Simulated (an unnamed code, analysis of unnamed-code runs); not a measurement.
## Spin states of V_Al in Al2O3 (R-3c)

Aim: which arrangement of moments on the neighbours of V_Al in Al2O3 (R-3c) lies lowest at charge 0? Model: a cell of 80 host atoms with 1 Al taken out, one relaxed structure.

Method: plane-wave PAW DFT, PBE; single point of a defect supercell from a chosen pattern of moments, total moment held; PAW set soft_1, in the unnamed code.

## Step 1: The structure

The cell holds 79 atoms: 31 Al and 48 O. Its edges and angles: a = 10.361 Å, b = 10.361 Å, c = 10.361 Å, α = 55.3°, β = 55.3°, γ = 55.3°. It derives from Al2O3 (space group R-3c). Nearest the centre at fractional (0.426, 0.426, 0.426): O25 at 2.04 Å, O19 at 2.05 Å, O48 at 2.05 Å, O24 at 2.13 Å, O46 at 2.13 Å, O17 at 2.13 Å, Al1 at 2.52 Å, Al62 at 2.73 Å.

The cell's shortest repeat is 9.6 Å.

## Step 2: The first start

Dangling bonds can carry their moments parallel or opposed, and an SCF tends to stay where it starts, so several patterns are tried without symmetry.

Starting moments of +1, −1 or 0 μB sit on O25, O19, O48 and O24; their sum is held.

File signs.q0_M3.pbe.0/input.yaml:

```yaml
crystal:
  lattice:
    - [4.80788353, 2.77583285, 8.7484142]
    - [-4.80788353, 2.77583285, 8.7484142]
    - [0.0, -5.5516657, 8.7484142]
  atoms:
    - { symbol: Al, position: [0.33038707809, 0.32926692034, 0.3304256863] }
    - { symbol: Al, position: [0.07431461969, 0.07313910391, 0.07431982786] }
[... 2 atom lines left out ...]
    - { symbol: O, position: [0.47205652074, 0.12471546005, 0.27913577833] }
[... 2 atom lines left out ...]
    - { symbol: O, position: [0.1258712518, 0.27789527142, 0.4720763423] }
    - { symbol: O, position: [0.27914205176, 0.47090902924, 0.12587845653] }
    - { symbol: Al, position: [0.3250796598, 0.32064401962, 0.82628794123] }
[... 2 atom lines left out ...]
    - { symbol: Al, position: [0.17217163149, 0.17452506683, 0.67977079662] }
[... 1 atom line left out ...]
    - { symbol: O, position: [0.47136255812, 0.12427267024, 0.77876575034] }
    - { symbol: O, position: [0.02758889103, 0.37501751402, 0.72180090078] }
    - { symbol: O, position: [0.37005099926, 0.20816726688, 0.53463563871] }
[... 1 atom line left out ...]
    - { symbol: O, position: [0.25918165889, 0.47425982137, 0.6440262653], spin: -1.0 }
    - { symbol: Al, position: [0.32179887274, 0.8250922678, 0.3250614842] }
[... 2 atom lines left out ...]
    - { symbol: Al, position: [0.17568225294, 0.67863743074, 0.17220586459] }
    - { symbol: O, position: [0.20930853549, 0.53348225124, 0.3700883641], spin: 0.0 }
    - { symbol: O, position: [0.4754451305, 0.64281953992, 0.25924839854], spin: 1.0 }
[... 1 atom line left out ...]
    - { symbol: O, position: [0.37615758015, 0.72066029323, 0.02760818499] }
    - { symbol: O, position: [0.12536824615, 0.77765957843, 0.47136932049] }
[... 3 atom lines left out ...]
    - { symbol: Al, position: [0.08406626975, 0.56964835459, 0.56671635338] }
    - { symbol: Al, position: [0.17693713015, 0.67664247458, 0.67693265225] }
[... 3 atom lines left out ...]
    - { symbol: O, position: [0.3760771048, 0.72009525712, 0.52674462734] }
[... 2 atom lines left out ...]
    - { symbol: Al, position: [0.82629124345, 0.32394545613, 0.32174485268] }
[... 2 atom lines left out ...]
    - { symbol: Al, position: [0.67979658571, 0.17093389434, 0.17574918425] }
    - { symbol: O, position: [0.7217690336, 0.02643971059, 0.37619483514] }
[... 1 atom line left out ...]
    - { symbol: O, position: [0.53462505997, 0.36889768247, 0.20933756627] }
[... 1 atom line left out ...]
    - { symbol: O, position: [0.64397189751, 0.25814194876, 0.47530063811], spin: 1.0 }
    - { symbol: O, position: [0.77880615537, 0.47019793236, 0.12535960492] }
[... 2 atom lines left out ...]
    - { symbol: Al, position: [0.56667084459, 0.08299905055, 0.57078258995] }
    - { symbol: Al, position: [0.6769597269, 0.17582986052, 0.67774499043] }
[... 2 atom lines left out ...]
    - { symbol: O, position: [0.52675798518, 0.37493157885, 0.72124501872] }
[... 5 atom lines left out ...]
    - { symbol: Al, position: [0.57077297832, 0.56553164725, 0.08412096532] }
    - { symbol: Al, position: [0.67774964026, 0.67581523197, 0.17693547406] }
    - { symbol: O, position: [0.72130248094, 0.5256186392, 0.37602656667] }
[... 7 atom lines left out ...]
    - { symbol: Al, position: [0.57419268138, 0.57301109302, 0.57414002837] }
[... 2 atom lines left out ...]
    - { symbol: O, position: [0.97070071201, 0.62510802554, 0.77965302546] }
[... 2 atom lines left out ...]
    - { symbol: O, position: [0.62627848287, 0.77853968825, 0.97068900183] }
    - { symbol: O, position: [0.77962934376, 0.96966288134, 0.62622213372] }
  host:
    repeats: [2, 2, 2]
    atoms:
      - { symbol: Al, position: [0.64788771, 0.64788771, 0.64788771] }
      - { symbol: Al, position: [0.85211229, 0.85211229, 0.85211229] }
      # ... 8 more atoms of the perfect host
  symmetry: { detect: false }
basis:
  ecutwfc: 420
  xc_grid: 2
hamiltonian:
  xc: pbe
  pseudopotentials: { kind: paw, paw: { folder: soft_1 } }
kpoints:
  mp_grid: { grid: [1, 1, 1] }
magnetization:
  spin_polarized: true
  initial_magnetization: 1
  spin_locking: { lock_magnetization: hard }
scf:
  occupations: { method: fermi_dirac, width: 0.01 }
  max_iter: 80
  lower_state_search: "off"
output:
  forces: true
```

Run with:

```sh
$ dft run input.yaml --threads 4 --pin off --max-ram 7536MiB --backend cpu --events-out ev --progress --plain --runs-dir out
```

Numbers of over 12 decimals in the logs are rounded to 6 here.

The log of the run:

```text
[... repeated set-up lines and file paths are left out, and long positions are rounded to six places ...]
Engine: dft, aarch64-unknown-linux-gnu
Pseudopotentials: kind: paw
Pseudopotential: Al, paw, valence charge 3, recommended cutoff 420 eV (normal), soft_1/Al.paw
Pseudopotential: O, paw, valence charge 6, recommended cutoff 420 eV (normal), soft_1/O.paw
Functional definition: PBE
  parameter kappa = 0.804
  parameter beta = 0.066725
  exchange = pbe_x(kappa = kappa, mu = beta*pi^2/3)
  correlation = pbe_c(beta = beta)
Crystal: 79 atoms, lattice volume = 700.532 Å³
Basis set: ecut = 420 eV, 13721 PW (Γ), exchange–correlation on 144×144×144 points (8 copies of the dense FFT grid, shifted against one another)
Bands: 270, of which v1, the nominal top of the filled ones, is band 191 counted from 1 (190 counted from 0)
Symmetry: 1 space group operations
k-points: 1
Non-local potential: Al, projectors of the file, l = 0: 2, l = 1: 2, l = 2: 1
Non-local potential: O, projectors of the file, l = 0: 2, l = 1: 2, l = 2: 1
PAW form: soft (Blöchl's): semilocal exchange-correlation on the pseudo side does not see the compensation charge
PAW one-centre angular grid: Al, 110 points (default); XC on 64 Gauss nodes
PAW one-centre angular grid: O, 110 points (default); XC on 64 Gauss nodes
Initial density: superposition of atomic densities (chi_scale 0.1, normalization cell, long waves kept (reshape's long-wave potential 0.15 eV rms))
Starting moments: Σ|m| = 3 μB on 3 of 79 sites
Initial wavefunctions: pseudopotential atomic-orbital guess
Functional: x = pbe(κ = 0.804, μ = 0.219515), c = pbe(β = 0.066725)
SCF iter   1: F=—  HF=-44035.294928 eV  |F-HF|=—  |Δ(HF+E_count)|=         —  Δρ=6.62e-2 (↑6.53e-2 ↓6.62e-2)  dr2=1.12e2  dr2_m=9.68e-1  M=1.000 μB ∫|m|=2.927 μB  β_m=0.30  ethr=3.10e-3  ⟨swp⟩=6.0  Hψ=2292  notcnv=0  defer=89
preconditioner: auto → Resta (q_TF=auto, 2.465 Å⁻¹)  ε∞=3.3  [insulator: Δε(μ)=0.648 eV  Ē_g=17.934 eV  σ=0.010 eV  W_gap=1.00  n_scr=174 (ndim 8)  ℏωp=27.4 eV  f_vac=0.000  D(μ)=0.00/eV (n_scr^D=0)  ε∞_Penn≈3.3]
spin=Collinear: Resta preconditioning applied to the charge; magnetization (m = ρ↑ − ρ↓) channel mixes plain (no charge-response kernel on spin).
SCF iter   2: F=—  HF=-44013.348149 eV  |F-HF|=—  |Δ(HF+E_count)|=    2.19e1  Δρ=4.26e-2 (↑3.58e-2 ↓4.26e-2)  dr2=3.92e1  dr2_m=1.93e0  M=1.000 μB ∫|m|=1.551 μB  β_m=0.30  ethr=3.10e-3  ⟨swp⟩=3.0  Hψ=987  notcnv=0  defer=150
SCF iter   3: F=—  HF=-44009.935006 eV  |F-HF|=—  |Δ(HF+E_count)|=    3.41e0  Δρ=2.63e-2 (↑2.42e-2 ↓2.63e-2)  dr2=1.60e1  dr2_m=3.89e-1  M=1.000 μB ∫|m|=2.724 μB  β_m=0.30  ethr=3.10e-3  ⟨swp⟩=2.0  Hψ=687  notcnv=0  defer=150
SCF iter   4: F=—  HF=-44007.561183 eV  |F-HF|=—  |Δ(HF+E_count)|=    2.37e0  Δρ=1.56e-2 (↑1.53e-2 ↓1.56e-2)  dr2=3.05e0  dr2_m=1.59e-1  M=1.000 μB ∫|m|=2.661 μB  β_m=0.30  ethr=3.10e-3  ⟨swp⟩=3.0  Hψ=959  notcnv=0  defer=150
SCF iter   5: F=—  HF=-44007.950103 eV  |F-HF|=—  |Δ(HF+E_count)|=   3.89e-1  Δρ=2.84e-2 (↑1.81e-2 ↓2.84e-2)  dr2=1.55e1  dr2_m=1.11e0  M=1.000 μB ∫|m|=1.621 μB  β_m=0.30  ethr=8.02e-4  ⟨swp⟩=3.0  Hψ=692  notcnv=0  defer=150
SCF iter   6: F=—  HF=-44007.881975 eV  |F-HF|=—  |Δ(HF+E_count)|=   6.81e-2  Δρ=2.47e-2 (↑1.93e-2 ↓2.47e-2)  dr2=1.56e1  dr2_m=6.77e-1  M=1.000 μB ∫|m|=1.603 μB  β_m=0.30  ethr=8.02e-4  ⟨swp⟩=3.0  Hψ=636  notcnv=0  defer=148
SCF iter   7: F=—  HF=-44007.554234 eV  |F-HF|=—  |Δ(HF+E_count)|=   3.28e-1  Δρ=1.06e-2 (↑9.10e-3 ↓1.06e-2)  dr2=2.58e0  dr2_m=2.50e-1  M=1.000 μB ∫|m|=2.643 μB  β_m=0.30  ethr=8.02e-4  ⟨swp⟩=2.0  Hψ=394  notcnv=0  defer=148
SCF iter   8: F=—  HF=-44007.605280 eV  |F-HF|=—  |Δ(HF+E_count)|=   5.10e-2  Δρ=1.25e-2 (↑1.25e-2 ↓1.17e-2)  dr2=4.22e0  dr2_m=3.50e-1  M=1.000 μB ∫|m|=2.770 μB  β_m=0.30  ethr=6.78e-4  ⟨swp⟩=1.0  Hψ=507  notcnv=0  defer=148
SCF iter   9: F=—  HF=-44007.468515 eV  |F-HF|=—  |Δ(HF+E_count)|=   1.37e-1  Δρ=6.57e-3 (↑6.57e-3 ↓4.53e-3)  dr2=3.65e-1  dr2_m=1.29e-1  M=1.000 μB ∫|m|=2.738 μB  β_m=0.30  ethr=6.78e-4  ⟨swp⟩=1.5  Hψ=397  notcnv=0  defer=148
Mixer restart at iter 9: flushing history
spin-set hold released at iteration 9 (site moments contracting): the magnetisation degrees of freedom join the quasi-Newton model from the next iteration; the mixer history was flushed
[...]
SCF iter  23: F=—  HF=-44007.555271 eV  |F-HF|=—  |Δ(HF+E_count)|=   3.75e-7  Δρ=2.45e-5 (↑1.32e-5 ↓2.45e-5)  dr2=6.43e-6  dr2_m=1.40e-6  M=1.000 μB ∫|m|=2.892 μB  β_m=0.32  ethr=3.93e-9  ⟨swp⟩=2.0  Hψ=394  notcnv=0  defer=148
SCF iter  24: F=—  HF=-44007.555271 eV  |F-HF|=—  |Δ(HF+E_count)|=   3.98e-7  Δρ=8.36e-6 (↑8.36e-6 ↓7.07e-6)  dr2=9.99e-7  dr2_m=2.23e-7  M=1.000 μB ∫|m|=2.892 μB  β_m=0.34  ethr=1.69e-9  ⟨swp⟩=2.0  Hψ=395  notcnv=0  defer=148
iter 25 did not close the SCF: its close was put off for a magnetic moment that had not settled (scf_convergence_deferred on its scf_iter line)
SCF iter  25: F=-44007.555271 eV  HF=-44007.555271 eV  |F-HF|=8.56e-9  |Δ(HF+E_count)|=   1.21e-7  Δρ=2.79e-6 (↑1.30e-6 ↓2.79e-6)  dr2=8.54e-8  dr2_m=1.43e-8  M=1.000 μB ∫|m|=2.893 μB  β_m=0.47  ethr=2.62e-11  ⟨swp⟩=2.5  Hψ=1691  notcnv=0
iter 26 did not close the SCF: its close was put off for a magnetic moment that had not settled (scf_convergence_deferred on its scf_iter line)
SCF iter  26: F=-44007.555271 eV  HF=-44007.555272 eV  |F-HF|=5.17e-8  |Δ(HF+E_count)|=   2.66e-8  Δρ=2.69e-6 (↑9.85e-7 ↓2.69e-6)  dr2=8.66e-8  dr2_m=1.27e-8  M=1.000 μB ∫|m|=2.893 μB  β_m=0.47  ethr=2.24e-11  ⟨swp⟩=2.0  Hψ=1230  notcnv=0
SCF iter  27: F=—  HF=-44007.555272 eV  |F-HF|=—  |Δ(HF+E_count)|=   1.38e-8  Δρ=4.00e-6 (↑1.82e-6 ↓4.00e-6)  dr2=1.65e-7  dr2_m=3.10e-8  M=1.000 μB ∫|m|=2.893 μB  β_m=0.35  ethr=2.24e-11  ⟨swp⟩=2.0  Hψ=559  notcnv=0  defer=148
iter 28 did not close the SCF: its close was put off for a magnetic moment that had not settled (scf_convergence_deferred on its scf_iter line)
SCF iter  28: F=-44007.555271 eV  HF=-44007.555272 eV  |F-HF|=3.14e-8  |Δ(HF+E_count)|=   1.91e-9  Δρ=1.87e-6 (↑1.13e-6 ↓1.87e-6)  dr2=4.13e-8  dr2_m=7.81e-9  M=1.000 μB ∫|m|=2.893 μB  β_m=0.50  ethr=2.24e-11  ⟨swp⟩=1.0  Hψ=940  notcnv=0
SCF iter  29: F=-44007.555272 eV  HF=-44007.555272 eV  |F-HF|=4.03e-9  |Δ(HF+E_count)|=  4.37e-11  Δρ=6.33e-7 (↑4.91e-7 ↓6.33e-7)  dr2=5.49e-9  dr2_m=1.10e-9  M=1.000 μB ∫|m|=2.893 μB  ethr=1.08e-11  ⟨swp⟩=1.0  Hψ=940  notcnv=0
SCF 1 converged in 29 iterations: F = -44007.555272 eV  dr2 = 5.49e-9
[...]
SCF converged after 29 iterations
Stability checked in part: among states of this total moment the steps that led to this state did not find it unstable. No probe was made; neither looks for a lower state of another moment (fixed_total_moment; see scf.lower_state_search)
Magnetization: 1.0000 μB (191.0000 up, 190.0000 down)
Absolute magnetization: 2.8975 μB (∫|ρ↑−ρ↓|, with the PAW one-centre terms)
Spin contamination: 0.9991 ħ² per cell (⟨S²⟩ above its minimum at these occupations)
Per-site moments (μB) at R_I (Å): [(-0.000696405, 0.782665), (-6.624250541189623e-5, 0.770565), (-7.4452739362613215e-6, 0.771185), [... 76 left out ...]
Free energy (F): -44007.555272 eV
Harris-Foulkes:  -44007.555272 eV  (|F-HF|=4.03e-9)
Internal energy: -44007.551732 eV  (E = F + TS)
E sigma→0 (E₀):  -44007.553502 eV
Entropy (-TS):   -0.003540 eV (-0.045 meV/atom)
Fermi energy:    7.345816 (↑ 7.343799, ↓ 7.345827) eV
--- Per-component energies (eV) ---
  E_band       = 292.305146
  E_kinetic    = 9053.350888
  E_local      = -16167.880463  (includes V_loc(G=0)·N_el)
  E_nonlocal   = 2796.130307
  E_hartree    = 6111.481045
  E_xc         = -4681.570720
  E_vxc        = -5394.524585  (∫ρ·V_xc dr)
  E_paw        = -22385.561485  (= ΣΔE_a)
  E_vpaw       = -2217.770758  (= ΣTr[D̂ρ^β])
  E_aug_tail   = 0.037851  (compensation charges beyond the density's cutoff)
  E_ewald      = -18733.539155
  E_smearing   = -0.003540  (= −TS)
  E_closure    = 0.000000  (closes the sum)
  Σ components = -44007.555272   (vs F -44007.555272, Δ=0.00e0)
--- Forces (eV/Å), atoms counted from 1 ---
  atom   1  Al    -0.09086360    -0.09319701    -0.03988162
  atom   2  Al     0.01510713    -0.01373937     0.00574390
  [... 14 atoms left out ...]
  atom  17  O      0.03967149     0.07244650     0.00040061
  [... 1 atom left out ...]
  atom  19  O     -0.14920528    -0.04150465     0.05376858
  [... 4 atoms left out ...]
  atom  24  O      0.05327565    -0.09525860    -0.00176123
  atom  25  O      0.11100819     0.12245351     0.07355373
  [... 6 atoms left out ...]
  atom  32  Al     0.03955516     0.02740733    -0.03008433
  [... 13 atoms left out ...]
  atom  46  O     -0.07901704     0.02587872    -0.02984013
  [... 1 atom left out ...]
  atom  48  O      0.01307401     0.00912019     0.01098484
  [... 3 atoms left out ...]
  atom  52  Al    -0.04572776     0.05481399     0.01192302
  [... 9 atoms left out ...]
  atom  62  Al    -0.04461721     0.03936447     0.03692028
  [... 17 atoms left out ...]
  max |Σ_I F_I| component: 1.25e-5 eV/Å
```

The job ended after 19 s (4 threads of Arm Neoverse V2, shared host; peak memory 1.3 GiB).

The column dr2 measures how far the density is from self-consistency, as an energy; F and HF (Harris–Foulkes) agree once it is small.

The largest force, 0.18 eV/Å, shows that the atoms would still move at this level, mesh and basis.

## Step 3: All starts

The runs differ in the starting moments and the total held.

```
functional     start  total (μB)  E = F + TS over the lowest (eV)   O25    O19    O48    O24  ∫|m| (μB)
       PBE  1 -1 1 0           1                            0.111  0.37  -0.35   0.34  -0.15       2.90
       PBE  1 1 -1 0           1                            0.112  0.34   0.37  -0.35   0.19       2.90
       PBE   0 1 0 0           1                            0.112  0.36   0.36   0.36  -0.16       2.85
       PBE   0 1 1 1           3                            0.000  0.37   0.37   0.37   0.19       3.22
       PBE   1 1 1 0           3                            0.000  0.37   0.37   0.37   0.19       3.22
       PBE   0 0 0 1           1                            0.133  0.36   0.35  -0.35   0.20       2.82
```

## Step 4: What came out

```json
{"lowest total moment (PBE)": "3 μB", "next total moment (PBE)": "1 μB, 0.111 eV higher"}
```

In words: Under PBE the 6 starts end in 3 distinct energies; a total of 3 μB lies lowest, 0.111 eV under 1 μB. In the lowest state the spheres of these neighbours hold 1.30 of the 3 μB, so most of the spin lies outside them or farther off. All runs stand on the structure relaxed at a total moment of 3 μB, which favours that state; relaxing each could change the order of states within some tenths of an eV. The smearing term reaches 19 meV, since levels at the Fermi energy are partly filled, so differences of that size aren't settled. What this leaves open: sampling at the zone centre alone can move energies of charged and open-shell states by tenths of an eV or more in cells of this size; PBE makes the gap too small and tends to spread out bound carriers; force components of up to 0.15 eV/Å remain in a run at the final settings.

[Logs are printed without paths, hosts, clocks, repeated set-up lines and the standing remarks that a program may print on its own settings, such as how far it seeks lower states.]

[Hosts, paths, dates, database ids (printed as entryN), source tags and the programs' standing remarks are cut or masked in the printed files.]

[For some hosts the program warned that the k-mesh of the response run may be too coarse for force constants and the static dielectric constant; such warnings are not shown here.]
